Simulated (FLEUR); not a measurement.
## E(M) of MnAu

Aim: the energy of MnAu as a function of its total spin moment.

Main program and level: FLEUR MaX-R8.1; PBE; all-electron FLAPW, Dirac cores, scalar-relativistic bands.

## 1. Starting point

The structure is tetragonal, space group P4/mmm (No. 123). The conventional cell has a = 3.189 Å, b = 3.189 Å, c = 3.310 Å, α = 90.00°, β = 90.00°, γ = 90.00°. Nearest to Mn lie 8 Au at 2.80 Å. Au has 8 Mn at 2.80 Å nearest. Farther neighbours are not listed.

The cell comes from a database of computed structures and need not be the stable phase.

## 2. Unconstrained state

The free run tells which range of moments is worth scanning.

inpgen writes inp.xml from crystal.txt; cutoffs, mixing, functional, smearing and local orbitals are then set in the file. The k list default-1 (kpts.xml, not shown) is a Γ-centred 8×8×8 mesh; where the ranks do not divide the number of points, some are split in two of half the weight.

Input file inp.xml:

```
<?xml version="1.0" encoding="UTF-8" standalone="no"?>
<fleurInput fleurInputVersion="0.39">
   <comment>
      MnAu
   </comment>
   <calculationSetup>
      <cutoffs Kmax="3.6" Gmax="10.8" GmaxXC="10.8" numbands="0"/>
      <scfLoop itmax="90" minDistance="0.00002" maxIterBroyd="15" imix="Anderson" alpha="0.05" precondParam="0.7" spinf="2.0" sdNocoIR="T"/>
      <coreElectrons ctail="T" frcor="F" kcrel="0" coretail_lmax="0"/>
      <xcFunctional name="pbe" relativisticCorrections="F"/>
      <magnetism jspins="2"/>
      <soc l_soc="F" theta="0.0" phi="0.0" spav="F"/>
      <expertModes spex="0" secvar="F"/>
      <geometryOptimization l_f="F" forcealpha="1.0" forcemix="BFGS" epsdisp="0.00001" epsforce="0.00001"/>
      <ldaU l_linMix="F" mixParam="0.05" spinf="1.0"/>
   </calculationSetup>
   <cell>
      <bzIntegration valenceElectrons="32.0" mode="hist" fermiSmearingEnergy="0.0055124">
         <kPointListSelection listName="default-1"/>
         <xi:include xmlns:xi="http://www.w3.org/2001/XInclude" href="kpts.xml"> </xi:include>
      </bzIntegration>
      <xi:include xmlns:xi="http://www.w3.org/2001/XInclude" href="sym.xml"> </xi:include>
      <bulkLattice scale="1.0">
         <bravaisMatrix>
            <row-1>    6.0258169366651346     0.0000000000000000     0.0000000000000000</row-1>
            <row-2>    0.0000000000000000     6.0258169366651346     0.0000000000000000</row-2>
            <row-3>    0.0000000000000000     0.0000000000000000     6.2547345799469296</row-3>
         </bravaisMatrix>
      </bulkLattice>
   </cell>
   <atomSpecies>
      <species name="Manganese 3.501" element="Mn" atomicNumber="25">
         <mtSphere radius="2.58" gridPoints="853" logIncrement="0.014"/>
         <atomicCutoffs lmax="6" lnonsphr="6"/>
         <electronConfig flipSpins="F">
            <coreConfig>(1s1/2) (2s1/2) (2p1/2) (2p3/2)</coreConfig>
            <valenceConfig>(3s1/2) (3p1/2) (3p3/2) (4s1/2) (3d3/2) (3d5/2)</valenceConfig>
            <stateOccupation state="(3d3/2)" spinUp="1.2505" spinDown="0.7495"/>
            <stateOccupation state="(3d5/2)" spinUp="3.0" spinDown="0.0"/>
         </electronConfig>
         <energyParameters s="4" p="4" d="3" f="4"/>
         <lo type="SCLO" l="0" n="3" eDeriv="0"/>
         <lo type="SCLO" l="1" n="3" eDeriv="0"/>
      </species>
      <species name="Gold (Au)" element="Au" atomicNumber="79">
         <mtSphere radius="2.58" gridPoints="853" logIncrement="0.016"/>
         <atomicCutoffs lmax="6" lnonsphr="6"/>
         <electronConfig flipSpins="F">
            <coreConfig>(1s1/2) (2s1/2) (2p1/2) (2p3/2) (3s1/2) (3p1/2) (3p3/2) (4s1/2) (3d3/2) (3d5/2) (4p1/2) (4p3/2) (5s1/2) (4d3/2) (4d5/2) (4f5/2) (4f7/2)</coreConfig>
            <valenceConfig>(5p1/2) (5p3/2) (6s1/2) (5d3/2) (5d5/2)</valenceConfig>
            <stateOccupation state="(6s1/2)" spinUp="0.500000" spinDown="0.500000"/>
         </electronConfig>
         <energyParameters s="6" p="6" d="5" f="5"/>
         <lo type="SCLO" l="1" n="5" eDeriv="0"/>
      </species>
   </atomSpecies>
   <atomGroups>
      <atomGroup species="Manganese 3.501">
         <relPos label="                   1">1.000/2.000 1.000/2.000 1.000/2.000</relPos>
         <force calculate="T" relaxXYZ="TTT"/>
      </atomGroup>
      <atomGroup species="Gold (Au)">
         <relPos label="                   2">.0000000000 .0000000000 .0000000000</relPos>
         <force calculate="T" relaxXYZ="TTT"/>
      </atomGroup>
   </atomGroups>
   <output dos="F" band="F" slice="F">
      <bandDOS minEnergy="-.5*Htr" maxEnergy="0.5*Htr" sigma="0.015" storeEVData="T"/>
      <plotting iplot="0" polar="F">
         <plot TwoD="T" vec1="  1.0  0.0  0.0" vec2="  0.0  1.0  0.0" vec3="  0.0  0.0  1.0" zero="  0.0  0.0  0.0" file="plot"/>
      </plotting>
      <moessbauerParams electricFieldGradient="F" isomerShift="F" coreHyperfine="F" valenceHyperfine="F"/>
   </output>
</fleurInput>
```

Input file crystal.txt:

```
MnAu
&input film=F cartesian=F /
3.18872500000  0.00000000000  0.00000000000
0.00000000000  3.18872500000  0.00000000000
0.00000000000  0.00000000000  3.30986300000
1.8897261246
1.0 1.0 1.0

2
25 0.50000000000  0.50000000000  0.50000000000 : 3.501
79 0.00000000000  0.00000000000  0.00000000000

&kpt div1=8 div2=8 div3=8 gamma=T /
```

The run is started by

```
> OMP_NUM_THREADS=1 inpgen -f crystal.txt > inpgen.log  # inp.xml is then edited as shown
> OMP_NUM_THREADS=1 mpirun -n 4 fleur_MPI > fleur.log
```

Output:

```text
Welcome to FLEUR        (www.flapw.de)
      MaX-Release 8.1          (www.max-centre.eu)

 ========== k-point set info ==========
 Selected k-point list: default-1
 k-point list type: mesh
 0 x 0 x 0
 Number of k points: 76

 ------------Calculation Setup---------------------------
 Number of MPI-tasks      :            4
 Number of PE/node        :            4
 Number of OMP-threads    :            1
 k-points in parallel     :            4
 pe's per k-point         :            1
 No of k-point loops      :           19
 Eigenvalue solver        :       lapack
 Number of basis functions:          199
 Approximate size of matrices (H+S) per k-point:         0.001 GB
 --------------------------------------------------------
 Iteration:     1   Distance:      24.47631316 me/bohr^3
 Iteration:     2   Distance:      17.65948926 me/bohr^3
 Iteration:     3   Distance:       9.65139388 me/bohr^3
 Iteration:     4   Distance:       7.56679506 me/bohr^3
 Iteration:     5   Distance:       5.64057084 me/bohr^3
 Iteration:     6   Distance:       5.53033428 me/bohr^3
 Iteration:     7   Distance:       2.16877108 me/bohr^3
 Iteration:     8   Distance:       1.44771979 me/bohr^3
 Iteration:     9   Distance:       0.76544148 me/bohr^3
 Iteration:    10   Distance:       0.51933054 me/bohr^3
 Iteration:    11   Distance:       0.05711301 me/bohr^3
 Iteration:    12   Distance:       0.08302054 me/bohr^3
 Iteration:    13   Distance:       0.00778569 me/bohr^3
 Iteration:    14   Distance:       0.00632929 me/bohr^3
 Iteration:    15   Distance:       0.00107174 me/bohr^3
 Iteration:    16   Distance:       0.00102723 me/bohr^3
 Iteration:    17   Distance:       0.00059357 me/bohr^3
 Iteration:    18   Distance:       0.00032096 me/bohr^3
 Iteration:    19   Distance:       0.00013483 me/bohr^3
 Iteration:    20   Distance:       0.00006821 me/bohr^3
 Iteration:    21   Distance:       0.00005145 me/bohr^3
 Iteration:    22   Distance:       0.00000484 me/bohr^3

 ********************************************************************
 Run finished successfully
 Stop message:
   all done
 ********************************************************************

--- out.xml (last complete iteration) ---
<iteration numberForCurrentRun="   22" overallNumber="   22">
         [... left out ...]
         <bandgap value="0.0072230955" units="eV"/>
         <sumValenceSingleParticleEnergies value="-21.0610763038" units="Htr"/>
         <FermiEnergy value="0.3318512207" units="Htr"/>
         <valenceDensity>
            <mtCharges spin="1">
               <mtCharge atomType="1" total="8.9970336" s="1.2106610" p="3.2061113" d="4.5553319" f="0.0182498"/>
               <mtCharge atomType="2" total="7.9033201" s="0.3050035" p="3.1765622" d="4.4014539" f="0.0156994"/>
            </mtCharges>
            <mtCharges spin="2">
               <mtCharge atomType="1" total="5.0042389" s="1.1802919" p="3.1875316" d="0.6128050" f="0.0172947"/>
               <mtCharge atomType="2" total="7.8304567" s="0.3575279" p="3.2035711" d="4.2614238" f="0.0062252"/>
            </mtCharges>
            <spinDependentCharge spin="1" total="18.0504735" interstitial="1.1501199" mtSpheres="16.9003536"/>
            <spinDependentCharge spin="2" total="13.9495265" interstitial="1.1148310" mtSpheres="12.8346955"/>
            <totalCharge value="32.0000000000"/>
         </valenceDensity>
         [... left out ...]
         <allElectronCharges>
            <spinDependentCharge spin="1" total="54.0504735" interstitial="1.1503188" mtSpheres="52.9001547"/>
            <spinDependentCharge spin="2" total="49.9495265" interstitial="1.1150317" mtSpheres="48.8344948"/>
            <totalCharge value="103.9999999866"/>
         </allElectronCharges>
         <magneticMomentsInMTSpheres units="muBohr">
            <globalMagMoment atomType="1" vec="0.00000   0.00000   3.99279"/>
            <localMagMoment atomType="1" vec="0.00000   0.00000   3.99279"/>
            <globalMagMoment atomType="2" vec="0.00000   0.00000   0.07287"/>
            <localMagMoment atomType="2" vec="0.00000   0.00000   0.07287"/>
         </magneticMomentsInMTSpheres>
         <moessbauerParams unitsHFF="kG" unitsIS="e/bohr^3" unitsEFG="Htr/bohr^2">
         </moessbauerParams>
         <totalEnergy value="   -20206.5777494024" units="Htr">
            <sumOfEigenvalues value="   -12388.4951506994">
               <coreElectrons value="-12367.4340743956"/>
               <valenceElectrons value="-21.0610763038"/>
            </sumOfEigenvalues>
            <densityCoulombPotentialIntegral value="-34903.9647522526"/>
            <densityEffectivePotentialIntegral value="-35450.2474616127"/>
            <chargeDenXCDenIntegral value="-417.8640861290"/>
            <FockExchangeEnergyValence value="0.0000000000"/>
            <FockExchangeEnergyCore value="0.0000000000"/>
            <atomTypeDependentContributions atomType="1">
               <electronNucleiInteractionDifferentMTs value="1381.5849010971"/>
               <MadelungTerm value="-9.0267290102"/>
            </atomTypeDependentContributions>
            <atomTypeDependentContributions atomType="2">
               <electronNucleiInteractionDifferentMTs value="23975.3009754189"/>
               <MadelungTerm value="-32.5709925341"/>
            </atomTypeDependentContributions>
            <tkbTimesEntropy value="0.0035090536"/>
            <freeEnergy value="-20206.5812584560"/>
            <extrapolationTo0K value="-20206.5795039292"/>
         </totalEnergy>
         <densityConvergence units="me/bohr^3">
            <chargeDensity spin="1" distance="0.0000032156"/>
            <chargeDensity spin="2" distance="0.0000033653"/>
            <overallChargeDensity distance="0.0000044639"/>
            <spinDensity distance="0.0000048378"/>
         </densityConvergence>
      </iteration>
```

The job ended after 9.9 s (4 MPI ranks of AMD EPYC 9R45, shared host; peak memory 0.22 GiB; 39 s of CPU time).

Read from the output:

| Quantity | Value |
| --- | --- |
| free energy | -549849.0873 eV |
| program's band gap on this mesh (in a metal only a level spacing) | 0.007223 eV |
| magnetization | 4.101 μB |
| final state | ferromagnetic |
| largest moment | 3.993 μB |

After 22 cycles the largest moment stands at 3.99 μB.

## 3. No spin polarisation

inp.xml: that of step 2 with these lines changed.

```diff
@@ -10,3 +10,3 @@
       <xcFunctional name="pbe" relativisticCorrections="F"/>
-      <magnetism jspins="2"/>
+      <magnetism jspins="1"/>
       <soc l_soc="F" theta="0.0" phi="0.0" spav="F"/>
@@ -31,3 +31,3 @@
    <atomSpecies>
-      <species name="Manganese 3.501" element="Mn" atomicNumber="25">
+      <species name="Manganese (Mn)" element="Mn" atomicNumber="25">
          <mtSphere radius="2.58" gridPoints="853" logIncrement="0.014"/>
@@ -37,4 +37,4 @@
             <valenceConfig>(3s1/2) (3p1/2) (3p3/2) (4s1/2) (3d3/2) (3d5/2)</valenceConfig>
-            <stateOccupation state="(3d3/2)" spinUp="1.2505" spinDown="0.7495"/>
-            <stateOccupation state="(3d5/2)" spinUp="3.0" spinDown="0.0"/>
+            <stateOccupation state="(3d3/2)" spinUp="1.000000" spinDown="1.000000"/>
+            <stateOccupation state="(3d5/2)" spinUp="1.500000" spinDown="1.500000"/>
          </electronConfig>
@@ -57,3 +57,3 @@
    <atomGroups>
-      <atomGroup species="Manganese 3.501">
+      <atomGroup species="Manganese (Mn)">
          <relPos label="                   1">1.000/2.000 1.000/2.000 1.000/2.000</relPos>
```

crystal.txt: that of step 2 with these lines changed.

```diff
@@ -9,3 +9,3 @@
 2
-25 0.50000000000  0.50000000000  0.50000000000 : 3.501
+25 0.50000000000  0.50000000000  0.50000000000
 79 0.00000000000  0.00000000000  0.00000000000
```

Output:

```text
[banner, memory and clock lines left out]
Welcome to FLEUR        (www.flapw.de)
      MaX-Release 8.1          (www.max-centre.eu)

 ========== k-point set info ==========
 Selected k-point list: default-1
 k-point list type: mesh
 0 x 0 x 0
 Number of k points: 76

 [... set-up left out ...]
 Iteration:     1   Distance:      43.61626365 me/bohr^3
 Iteration:     2   Distance:      19.22735785 me/bohr^3
 Iteration:     3   Distance:      13.27753131 me/bohr^3
 Iteration:     4   Distance:      10.15356848 me/bohr^3
 Iteration:     5   Distance:       4.93793318 me/bohr^3
 Iteration:     6   Distance:       4.51333518 me/bohr^3
 Iteration:     7   Distance:       3.24524451 me/bohr^3
 Iteration:     8   Distance:       2.40524911 me/bohr^3
[... lines left out ...]
 Iteration:    18   Distance:       0.00056725 me/bohr^3
 Iteration:    19   Distance:       0.00025817 me/bohr^3
 Iteration:    20   Distance:       0.00023686 me/bohr^3
 Iteration:    21   Distance:       0.00005047 me/bohr^3
 Iteration:    22   Distance:       0.00002246 me/bohr^3
 Iteration:    23   Distance:       0.00001874 me/bohr^3

 ********************************************************************
 Run finished successfully
 Stop message:
   all done
 ********************************************************************

--- out.xml (last complete iteration) ---
<iteration numberForCurrentRun="   23" overallNumber="   23">
         [... left out ...]
         <bandgap value="0.0132113405" units="eV"/>
         <sumValenceSingleParticleEnergies value="-21.2050581900" units="Htr"/>
         <FermiEnergy value="0.3035145057" units="Htr"/>
         [... left out ...]
         <totalEnergy value="   -20206.5115853132" units="Htr">
            <sumOfEigenvalues value="   -12389.7400446956">
               <coreElectrons value="-12368.5349865056"/>
               <valenceElectrons value="-21.2050581900"/>
            </sumOfEigenvalues>
         [... left out ...]
            <freeEnergy value="-20206.5257238031"/>
            <extrapolationTo0K value="-20206.5186545581"/>
         </totalEnergy>
         <densityConvergence units="me/bohr^3">
            <chargeDensity spin="1" distance="0.0000187425"/>
         </densityConvergence>
      </iteration>
```

Elapsed: 6.8 s, on 4 MPI ranks; peak memory 0.19 GiB.

This step gave:

| Property | Result |
| --- | --- |
| free energy | -549847.5762 eV |
| program's band gap on this mesh (in a metal only a level spacing) | 0.01321 eV |
| final state | non-magnetic (no spin polarisation) |

Its energy lies +1511.2 meV a cell from the free run's.

## 4. Moment fixed at 3.691 μB

Two Fermi energies hold the total moment; the run starts from the free run's density.

inp.xml: that of step 3 with these lines changed.

```diff
@@ -10,3 +10,3 @@
       <xcFunctional name="pbe" relativisticCorrections="F"/>
-      <magnetism jspins="1"/>
+      <magnetism jspins="2" fixed_moment="3.691"/>
       <soc l_soc="F" theta="0.0" phi="0.0" spav="F"/>
@@ -31,3 +31,3 @@
    <atomSpecies>
-      <species name="Manganese (Mn)" element="Mn" atomicNumber="25">
+      <species name="Manganese 3.501" element="Mn" atomicNumber="25">
          <mtSphere radius="2.58" gridPoints="853" logIncrement="0.014"/>
@@ -37,4 +37,4 @@
             <valenceConfig>(3s1/2) (3p1/2) (3p3/2) (4s1/2) (3d3/2) (3d5/2)</valenceConfig>
-            <stateOccupation state="(3d3/2)" spinUp="1.000000" spinDown="1.000000"/>
-            <stateOccupation state="(3d5/2)" spinUp="1.500000" spinDown="1.500000"/>
+            <stateOccupation state="(3d3/2)" spinUp="1.2505" spinDown="0.7495"/>
+            <stateOccupation state="(3d5/2)" spinUp="3.0" spinDown="0.0"/>
          </electronConfig>
@@ -57,3 +57,3 @@
    <atomGroups>
-      <atomGroup species="Manganese (Mn)">
+      <atomGroup species="Manganese 3.501">
          <relPos label="                   1">1.000/2.000 1.000/2.000 1.000/2.000</relPos>
```

The run is started by

```
> OMP_NUM_THREADS=1 mpirun -n 4 fleur_MPI > fleur.log
```

Output:

```text
[banner, memory and clock lines left out]
Welcome to FLEUR        (www.flapw.de)
      MaX-Release 8.1          (www.max-centre.eu)

 ========== k-point set info ==========
 Selected k-point list: default-1
 k-point list type: mesh
 0 x 0 x 0
 Number of k points: 76

 [... set-up left out ...]
 Iteration:     1   Distance:       4.05592320 me/bohr^3
 Iteration:     2   Distance:       3.88066751 me/bohr^3
 Iteration:     3   Distance:       1.24349807 me/bohr^3
 Iteration:     4   Distance:       0.26024970 me/bohr^3
 Iteration:     5   Distance:       0.26738291 me/bohr^3
 Iteration:     6   Distance:       0.11563278 me/bohr^3
 Iteration:     7   Distance:       0.02826595 me/bohr^3
 Iteration:     8   Distance:       0.02683531 me/bohr^3
 Iteration:     9   Distance:       0.00549649 me/bohr^3
 Iteration:    10   Distance:       0.00597483 me/bohr^3
 Iteration:    11   Distance:       0.00171401 me/bohr^3
 Iteration:    12   Distance:       0.00025602 me/bohr^3
 Iteration:    13   Distance:       0.00020842 me/bohr^3
 Iteration:    14   Distance:       0.00001293 me/bohr^3

 ********************************************************************
 Run finished successfully
 Stop message:
   all done
 ********************************************************************

--- out.xml (last complete iteration) ---
<iteration numberForCurrentRun="   14" overallNumber="   36">
         [... left out ...]
         <bandgap value="0.0633862135" units="eV"/>
         <sumValenceSingleParticleEnergies value="-10.4090412189" units="Htr"/>
         <bandgap value="0.0185263128" units="eV"/>
         <sumValenceSingleParticleEnergies value="-21.0581472500" units="Htr"/>
         <FermiEnergy value="0.3361083669" units="Htr"/>
         <FixedTotalMoment fermiEnergyUp="0.3095646300" fermiEnergyDown="0.3361083669" units="Htr"/>
         [... left out ...]
         <magneticMomentsInMTSpheres units="muBohr">
            <globalMagMoment atomType="1" vec="0.00000   0.00000   3.72703"/>
            <globalMagMoment atomType="2" vec="0.00000   0.00000  -0.00547"/>
         </magneticMomentsInMTSpheres>
         [... left out ...]
         <totalEnergy value="   -20206.5743968198" units="Htr">
            <sumOfEigenvalues value="   -12388.6319163636">
               <coreElectrons value="-12367.5737691137"/>
               <valenceElectrons value="-21.0581472500"/>
            </sumOfEigenvalues>
         [... left out ...]
            <freeEnergy value="-20206.5786162532"/>
            <extrapolationTo0K value="-20206.5765065365"/>
         </totalEnergy>
         <densityConvergence units="me/bohr^3">
            <chargeDensity spin="1" distance="0.0000043697"/>
            <chargeDensity spin="2" distance="0.0000116236"/>
            <overallChargeDensity distance="0.0000118834"/>
            <spinDensity distance="0.0000129301"/>
         </densityConvergence>
      </iteration>
```

The job ended after 6.8 s (4 MPI ranks; peak memory 0.22 GiB).

Read from the output:

* magnetization: 3.691 μB

Its energy lies +71.9 meV a cell from the free run's.

(Continued in part 2 of 2.)

[Logs and program files are shortened in this print: banners, set-up blocks, solver, clock and traceback lines can be left out without a mark of their own.]

[Logs are printed without paths, hosts, clocks, repeated set-up lines and the standing remarks that a program may print on its own settings, such as how far it seeks lower states.]

[Hosts, paths, dates, database ids (printed as entryN), source tags and the programs' standing remarks are cut or masked in the printed files.]

[Where a cell is said to come from a database of computed structures, the database is the Materials Project.]
